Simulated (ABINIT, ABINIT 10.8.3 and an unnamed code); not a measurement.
**Do two plane-wave codes agree on BN (Qingsongite)?**

Aim: repeat a many-body step on BN (Qingsongite) in a second program.

Method: PBE and many-body steps on it, plane waves, in ABINIT 10.8.3 and the unnamed code.

## (1) The starting structure

It takes space group F-43m (No. 216, cubic). The conventional cell has a = 3.615 Å, b = 3.615 Å, c = 3.615 Å, α = 90.00°, β = 90.00°, γ = 90.00°. B has 4 N at 1.57 Å nearest. Nearest to N lie 4 B at 1.57 Å. Farther neighbours and most contacts between anions are not listed.

Coordinates:

```cif
data_structure
_symmetry_space_group_name_H-M 'P 1'
_symmetry_Int_Tables_number 1
_cell_length_a 2.5562
_cell_length_b 2.5562
_cell_length_c 2.5562
_cell_angle_alpha 60.000
_cell_angle_beta 60.000
_cell_angle_gamma 60.000
_cell_volume 11.81
loop_
_atom_site_label
_atom_site_type_symbol
_atom_site_fract_x
_atom_site_fract_y
_atom_site_fract_z
_atom_site_occupancy
B1 B 0.00000 0.00000 0.00000 1
N2 N 0.25000 0.25000 0.25000 1
```

The cell and positions come from the Crystallography Open Database and are kept as given unless a step says otherwise.

## (2) Empty states on the mesh, 8×8×8 mesh, 226 bands

This step: ABINIT 10.8.3; DFT, PBE, plane waves, norm-conserving pseudopotentials.

The sums over transitions need many empty states on a uniform mesh; this step solves for them.

File run.abi:

```
acell 3*1.0 Angstrom
rprim 
  -0.000000000000 1.807500000000 1.807500000000
  1.807500000000 0.000000000000 1.807500000000
  1.807500000000 1.807500000000 -0.000000000000
ntypat 2
znucl 5 7
natom 2
typat 1 2
xred 
  0.000000000000 0.000000000000 0.000000000000
  0.250000000000 0.250000000000 0.250000000000
pp_dirpath "pseudos"
pseudos "B.upf, N.upf"
ecut 36
ngkpt 8 8 8
nshiftk 1
shiftk 0 0 0
kptopt 1
chksymbreak 0
irdden 1
istwfk *1
nband 226
prtvol 0
optdriver 6
gwr_task "HDIAGO"
paral_kgb 0
occopt 1
indata_prefix "in"
outdata_prefix "out"
tmpdata_prefix "tmp"
```

Run with:

```console
$ OMP_NUM_THREADS=1 mpirun -n 4 abinit run.abi > log
```

Log:

```text
.Version 10.8.3 of ABINIT. v10.8.2 released Aug 2026.

 Symmetries : space group F-4 3 m (#216); Bravais cF (face-center cubic)
[... echo of the input left out ...]
== DATASET  1 ==================================================================
-   mpi_nproc: 4, omp_nthreads: 1 (-1 if OMP is not activated)

--- !DatasetInfo
iteration_state: {dtset: 1, }
dimensions: {natom: 2, nkpt: 29, mband: 226, nsppol: 1, nspinor: 1, nspden: 1, mpw: 869, }
cutoff_energies: {ecut:  36.0, pawecutdg:  -1.0, }
[...]
Indirect band gap semiconductor
 Fundamental gap:     4.535 (eV)
   VBM:     8.220 (eV) at k: [ 0.0000E+00,  0.0000E+00,  0.0000E+00]
   CBM:    12.755 (eV) at k: [ 5.0000E-01,  5.0000E-01,  0.0000E+00]
 Direct gap:         8.878 (eV) at k: [ 0.0000E+00,  0.0000E+00,  0.0000E+00]

== END DATASET(S) ==============================================================
================================================================================

 -outvars: echo values of variables after computation  --------
           etotal      0.0000000000E+00
            nband         226
             nkpt          29
          spgroup         216
 [... the other variables as echoed above ...]

 Calculation completed.
```

Elapsed: 7.7 s, on 4 MPI ranks of Arm Neoverse V2, shared host; peak memory 0.35 GiB.

This step gave:

```
gap                                                           : 4.535 eV
k of the valence top                                          : 0, 0, 0
k of the conduction bottom                                    : 0.5, 0.5, 0
least direct gap                                              : 8.878 eV
k points computed                                             : 29
lowest point of the top converged band, above the valence top : 374.1121 eV
```

On this mesh the gap is 4.535 eV.

The density comes from a self-consistent run that is not shown.

## (3) Screening, 8×8×8 mesh, 91 bands, screening to 283 eV

The RPA dielectric matrix is built and inverted for each q.

This step: RPA screening on PBE, plane waves, norm-conserving pseudopotentials.

run.abi, as its differences from that of step 2:

```diff
@@ -20,10 +20,11 @@
 chksymbreak 0
-irdden 1
 istwfk *1
-nband 226
-prtvol 0
-optdriver 6
-gwr_task "HDIAGO"
-paral_kgb 0
 occopt 1
+irdwfk 1
+optdriver 3
+nband 91
+ecuteps 10.4
+inclvkb 2
+awtr 1
+symchi 1
 indata_prefix "in"
```

Log:

```text
.Version 10.8.3 of ABINIT. v10.8.2 released Aug 2026.

 Symmetries : space group F-4 3 m (#216); Bravais cF (face-center cubic)
[... echo of the input left out ...]
== DATASET  1 ==================================================================
-   mpi_nproc: 4, omp_nthreads: 1 (-1 if OMP is not activated)

--- !DatasetInfo
iteration_state: {dtset: 1, }
dimensions: {natom: 2, nkpt: 29, mband: 91, nsppol: 1, nspinor: 1, nspden: 1, mpw: 869, }
cutoff_energies: {ecut:  36.0, pawecutdg:  -1.0, }
electrons: {nelect:   8.00000000E+00, charge:   0.00000000E+00, occopt:   1.00000000E+00, tsmear:   1.00000000E-02, }

 SCREENING: Calculation of the susceptibility and dielectric matrices

 Based on a program developped by R.W. Godby, V. Olevano, G. Onida, and L. Reining.
 Incorporated in ABINIT by V. Olevano, G.-M. Rignanese, and M. Torrent.
.Using double precision arithmetic ; gwpc =  8

[... cell and pseudopotentials left out ...]
--------------------------------------------------------------------------------

 ==== K-mesh for the wavefunctions ====
 Number of points in the irreducible wedge :    29
[... list of points left out ...]
 Together with 24 symmetry operations and time-reversal symmetry
 yields   512 points in the full Brillouin Zone.

 ==== Q-mesh for the screening function ====
 Number of points in the irreducible wedge :    29
[... list of points left out ...]
 Together with 24 symmetry operations and time-reversal symmetry
 yields   512 points in the full Brillouin Zone.

 setmesh: FFT mesh size selected  =    20x   20x   20
          total number of points  =         8000

 vcoul_init : cutoff-mode = AUXILIARY_FUNCTION
 q-points for optical limit:   1
     1)      0.000010    0.000020    0.000030

- screening: taking advantage of time-reversal symmetry
- Maximum band index for partially occupied states nbvw = 4
- Remaining bands to be divided among processors   nbcw = 87
- Number of bands treated by each node ~21

 Number of electrons calculated from density =    8.0000; Expected =    8.0000
 average of density, n =  0.100376
 r_s =    1.3348
 omega_plasma =   30.5612 [eV]

 calculating chi0 at frequencies [eV] :
  1    0.000000E+00    0.000000E+00
  2    0.000000E+00    3.056116E+01

--------------------------------------------------------------------------------
  q-point number  1        q = ( 0.000000, 0.000000, 0.000000) [r.l.u.]
--------------------------------------------------------------------------------
[... chi0 elements left out ...]
 For q-point:  0.000010 0.000020 0.000030
  dielectric constant =   4.3104
  dielectric constant without local fields =   4.6610

  Average fulfillment of the sum rule on Im[epsilon] for q-point    1 :     92.08  [%]
[... wings left out ...]
  q-point number  2        q = ( 0.125000, 0.000000, 0.000000) [r.l.u.]
--------------------------------------------------------------------------------
[... chi0 elements left out ...]
  Average fulfillment of the sum rule on Im[epsilon] for q-point    2 :     99.05  [%]

 [... 27 further q-points ...]
```

Elapsed: 60 s, on 4 MPI ranks; peak memory 0.77 GiB.

Numbers from this step:

| Quantity | Value |
| --- | --- |
| ε∞ with local fields, on this mesh, along the program's q direction | 4.310 |
| the same without local fields | 4.661 |
| plasma frequency | 30.56 eV |
| plane waves in the screening matrix | 137 |

Local fields lower ε∞ by 8 %.

## (4) ABINIT, norm-conserving, Godby-Needs plasmon pole

The self-energy is evaluated for the states that the input lists, and the levels follow from it, in one-shot runs by the linearised quasiparticle equation.

This step: G0W0 on PBE, plane waves, norm-conserving pseudopotentials.

run.abi, as its differences from that of step 3:

```diff
@@ -23,8 +23,17 @@
 irdwfk 1
-optdriver 3
+optdriver 4
 nband 91
+gwcalctyp 0
+ecutsigx 36
+symsigma 1
+nkptgw 2
+kptgw 
+  0.0000000000 0.0000000000 0.0000000000
+  0.5000000000 0.5000000000 0.0000000000
+bdgw 
+  2 7
+  3 6
 ecuteps 10.4
-inclvkb 2
-awtr 1
-symchi 1
+irdscr 1
+ppmodel 1
 indata_prefix "in"
```

Log:

```text
.Version 10.8.3 of ABINIT. v10.8.2 released Aug 2026.

 Symmetries : space group F-4 3 m (#216); Bravais cF (face-center cubic)
[... echo of the input left out ...]
== DATASET  1 ==================================================================
-   mpi_nproc: 4, omp_nthreads: 1 (-1 if OMP is not activated)

--- !DatasetInfo
iteration_state: {dtset: 1, }
dimensions: {natom: 2, nkpt: 29, mband: 91, nsppol: 1, nspinor: 1, nspden: 1, mpw: 869, }
cutoff_energies: {ecut:  36.0, pawecutdg:  -1.0, }
electrons: {nelect:   8.00000000E+00, charge:   0.00000000E+00, occopt:   1.00000000E+00, tsmear:   1.00000000E-02, }

 SIGMA: Calculation of the GW corrections

 Based on a program developped by R.W. Godby, V. Olevano, G. Onida, and L. Reining.
 Incorporated in ABINIT by V. Olevano, G.-M. Rignanese, and M. Torrent.
.Using double precision arithmetic ; gwpc =  8

[... cell and pseudopotentials left out ...]
--------------------------------------------------------------------------------

 ==== K-mesh for the wavefunctions ====
 Number of points in the irreducible wedge :    29
[... list of points left out ...]
 Together with 24 symmetry operations and time-reversal symmetry
 yields   512 points in the full Brillouin Zone.

 ==== Q-mesh for screening function ====
 Number of points in the irreducible wedge :    29
[... list of points left out ...]
 Together with 24 symmetry operations and time-reversal symmetry
 yields   512 points in the full Brillouin Zone.

 vcoul_init : cutoff-mode = AUXILIARY_FUNCTION
 q-points for optical limit:   1
     1)      0.000010    0.000020    0.000030
 setmesh: FFT mesh size selected  =    25x   25x   25
          total number of points  =        15625

 Number of electrons calculated from density =    8.0000; Expected =    8.0000
 average of density, n =  0.100376
 r_s =    1.3348
 omega_plasma =   30.5612 [eV]

 === KS Band Gaps ===
  >>>> For spin  1
   Minimum direct gap =   8.8782 [eV], located at k-point      :   0.0000  0.0000  0.0000
   Fundamental gap    =   4.5349 [eV], Top of valence bands at :   0.0000  0.0000  0.0000
                                       Bottom of conduction at :   0.5000  0.5000  0.0000
 SIGMA fundamental parameters:
 PLASMON POLE MODEL  1
 number of plane-waves for SigmaX                  869
 number of plane-waves for SigmaC and W            137
 number of plane-waves for wavefunctions           869
 number of bands                                    91
 number of independent spin polarizations            1
 number of spinorial components                      1
 number of k-points in IBZ                          29
 number of q-points in IBZ                          29
 number of symmetry operations                      24
 number of k-points in BZ                          512
 number of q-points in BZ                          512
 number of frequencies for dSigma/dE                 9
 frequency step for dSigma/dE [eV]                0.25
 number of omega for Sigma on real axis              0
 max omega for Sigma on real axis  [eV]           0.00
 zcut for avoiding poles [eV]                     0.10

 EPSILON^-1 parameters (SCR file):
 dimension of the eps^-1 matrix on file            137
 dimension of the eps^-1 matrix used               137
 number of plane-waves for wavefunctions           869
 number of bands                                    91
 number of q-points in IBZ                          29
 number of frequencies                               2
 number of real frequencies                          1
 number of imag frequencies                          1

 matrix elements of self-energy operator (all in [eV])

 Perturbative Calculation

--- !SelfEnergy_ee
iteration_state: {dtset: 1, }
kpoint     : [   0.000,    0.000,    0.000, ]
spin       : 1
KS_gap     :    8.878
QP_gap     :   10.963
Delta_QP_KS:    2.085
data: !SigmaeeData |
     Band     E0 <VxcDFT>   SigX SigC(E0)      Z dSigC/dE  Sig(E)    E-E0       E
        2   8.220 -18.520 -22.080   2.414   0.827  -0.209 -19.467  -0.948   7.273
        3   8.220 -18.520 -22.080   2.414   0.827  -0.209 -19.467  -0.948   7.273
        4   8.220 -18.520 -22.080   2.414   0.827  -0.209 -19.467  -0.948   7.273
        5  17.099 -13.778  -7.152  -5.277   0.843  -0.187 -12.641   1.137  18.236
        6  17.099 -13.778  -7.152  -5.277   0.843  -0.187 -12.641   1.137  18.236
        7  17.099 -13.778  -7.152  -5.277   0.843  -0.187 -12.641   1.137  18.236

--- !SelfEnergy_ee
iteration_state: {dtset: 1, }
kpoint     : [   0.500,    0.500,    0.000, ]
spin       : 1
KS_gap     :    9.442
QP_gap     :   11.416
Delta_QP_KS:    1.974
data: !SigmaeeData |
     Band     E0 <VxcDFT>   SigX SigC(E0)      Z dSigC/dE  Sig(E)    E-E0       E
        3   3.313 -16.496 -21.657   3.435   0.815  -0.227 -17.903  -1.407   1.907
        4   3.313 -16.496 -21.657   3.435   0.815  -0.227 -17.903  -1.407   1.907
        5  12.755 -12.570  -7.394  -4.511   0.854  -0.171 -12.003   0.567  13.323
        6  17.562 -12.696  -6.779  -5.104   0.851  -0.176 -12.005   0.691  18.253

== END DATASET(S) ==============================================================
================================================================================

 -outvars: echo values of variables after computation  --------
           etotal      0.0000000000E+00
            nband          91
             nkpt          29
          spgroup         216
 [... the other variables as echoed above ...]

 Calculation completed.
```

It took 8.7 s on 4 MPI ranks; peak memory 0.79 GiB.

This step gave:

```yaml
g0w0_gap_on_the_points_computed: 6.050 eV
starting_gap_on_the_mesh: 4.535 eV
k_of_the_valence_top: 0, 0, 0
k_of_the_conduction_bottom: 0.5, 0.5, 0
z_at_the_valence_top: 0.827
z_at_the_conduction_bottom: 0.854
least_direct_g0w0_gap_on_the_computed_points: 10.96 eV
```

The gap on the mesh goes from 4.53 eV to 6.05 eV, a correction of +1.52 eV.

## (5) Screening, 8×8×8 mesh, 91 bands, screening to 283 eV

This step: RPA screening on PBE, plane waves, norm-conserving pseudopotentials.

run.abi, as its differences from that of step 4:

```diff
@@ -23,17 +23,14 @@
 irdwfk 1
-optdriver 4
+optdriver 3
 nband 91
-gwcalctyp 0
-ecutsigx 36
-symsigma 1
-nkptgw 2
-kptgw 
-  0.0000000000 0.0000000000 0.0000000000
-  0.5000000000 0.5000000000 0.0000000000
-bdgw 
-  2 7
-  3 6
 ecuteps 10.4
-irdscr 1
-ppmodel 1
+inclvkb 2
+awtr 1
+symchi 1
+gwcalctyp 2
+nfreqre 16
+freqremax 40 eV
+nfreqim 8
+spmeth 1
+nomegasf 120
 indata_prefix "in"
```

Log:

```text
.Version 10.8.3 of ABINIT. v10.8.2 released Aug 2026.

 Symmetries : space group F-4 3 m (#216); Bravais cF (face-center cubic)
[... echo of the input left out ...]
== DATASET  1 ==================================================================
-   mpi_nproc: 4, omp_nthreads: 1 (-1 if OMP is not activated)

--- !DatasetInfo
iteration_state: {dtset: 1, }
dimensions: {natom: 2, nkpt: 29, mband: 91, nsppol: 1, nspinor: 1, nspden: 1, mpw: 869, }
cutoff_energies: {ecut:  36.0, pawecutdg:  -1.0, }
electrons: {nelect:   8.00000000E+00, charge:   0.00000000E+00, occopt:   1.00000000E+00, tsmear:   1.00000000E-02, }

 SCREENING: Calculation of the susceptibility and dielectric matrices

 Based on a program developped by R.W. Godby, V. Olevano, G. Onida, and L. Reining.
 Incorporated in ABINIT by V. Olevano, G.-M. Rignanese, and M. Torrent.
.Using double precision arithmetic ; gwpc =  8

[... cell and pseudopotentials left out ...]
--------------------------------------------------------------------------------

 ==== K-mesh for the wavefunctions ====
 Number of points in the irreducible wedge :    29
[... list of points left out ...]
 Together with 24 symmetry operations and time-reversal symmetry
 yields   512 points in the full Brillouin Zone.

 ==== Q-mesh for the screening function ====
 Number of points in the irreducible wedge :    29
[... list of points left out ...]
 Together with 24 symmetry operations and time-reversal symmetry
 yields   512 points in the full Brillouin Zone.

 setmesh: FFT mesh size selected  =    20x   20x   20
          total number of points  =         8000

 vcoul_init : cutoff-mode = AUXILIARY_FUNCTION
 q-points for optical limit:   1
     1)      0.000010    0.000020    0.000030

- screening: taking advantage of time-reversal symmetry
- Maximum band index for partially occupied states nbvw = 4
- Remaining bands to be divided among processors   nbcw = 87
- Number of bands treated by each node ~21

 Number of electrons calculated from density =    8.0000; Expected =    8.0000
 average of density, n =  0.100376
 r_s =    1.3348
 omega_plasma =   30.5612 [eV]

 calculating chi0 at frequencies [eV] :
  1    0.000000E+00    0.000000E+00
  2    2.666667E+00    0.000000E+00
  3    5.333333E+00    0.000000E+00
[...]
23    0.000000E+00    7.783396E+01
 24    0.000000E+00    1.095911E+02

--------------------------------------------------------------------------------
  q-point number  1        q = ( 0.000000, 0.000000, 0.000000) [r.l.u.]
--------------------------------------------------------------------------------
[... chi0 elements left out ...]
  [... further frequencies ...]

 No. of calculated frequencies >  15, stop printing
 For q-point:  0.000010 0.000020 0.000030
  dielectric constant =   4.3374
  dielectric constant without local fields =   4.6924

  Average fulfillment of the sum rule on Im[epsilon] for q-point    1 :     92.08  [%]
[... wings left out ...]
  q-point number  2        q = ( 0.125000, 0.000000, 0.000000) [r.l.u.]
--------------------------------------------------------------------------------
[... chi0 elements left out ...]
  [... further frequencies ...]

 No. of calculated frequencies >  15, stop printing
  Average fulfillment of the sum rule on Im[epsilon] for q-point    2 :     99.05  [%]

 [... 27 further q-points ...]
```

The job ended after 2.1 min (4 MPI ranks; peak memory 0.86 GiB).

This step gave:

```yaml
eps_infinity_with_local_fields_on_this_mesh_along_the_program_s_q_direction: 4.337
the_same_without_local_fields: 4.692
plasma_frequency: 30.56 eV
plane_waves_in_the_screening_matrix: 137
```

(Continued in part 2 of 2.)

[Paths, hosts, dates, memory and timing lines, banners, echoed tables and standing remarks are left out of the program output.]

[Logs are printed without paths, hosts, clocks, repeated set-up lines and the standing remarks that a program may print on its own settings, such as how far it seeks lower states.]

[Runs of the session that timed out or met a known fault of the program may be left out.]

[Hosts, paths, dates, database ids (printed as entryN), source tags and the programs' standing remarks are cut or masked in the printed files.]

[G0W0 gaps are taken among the corrected bands and points alone; a level outside them can change the order at an edge.]

[Where the unnamed code stands beside ABINIT at settings called matched, ABINIT's density can come from a denser mesh and the files from another edition; pairs whose starting gaps differed by over 0.03 eV were left out, so agreement reads better than it is.]
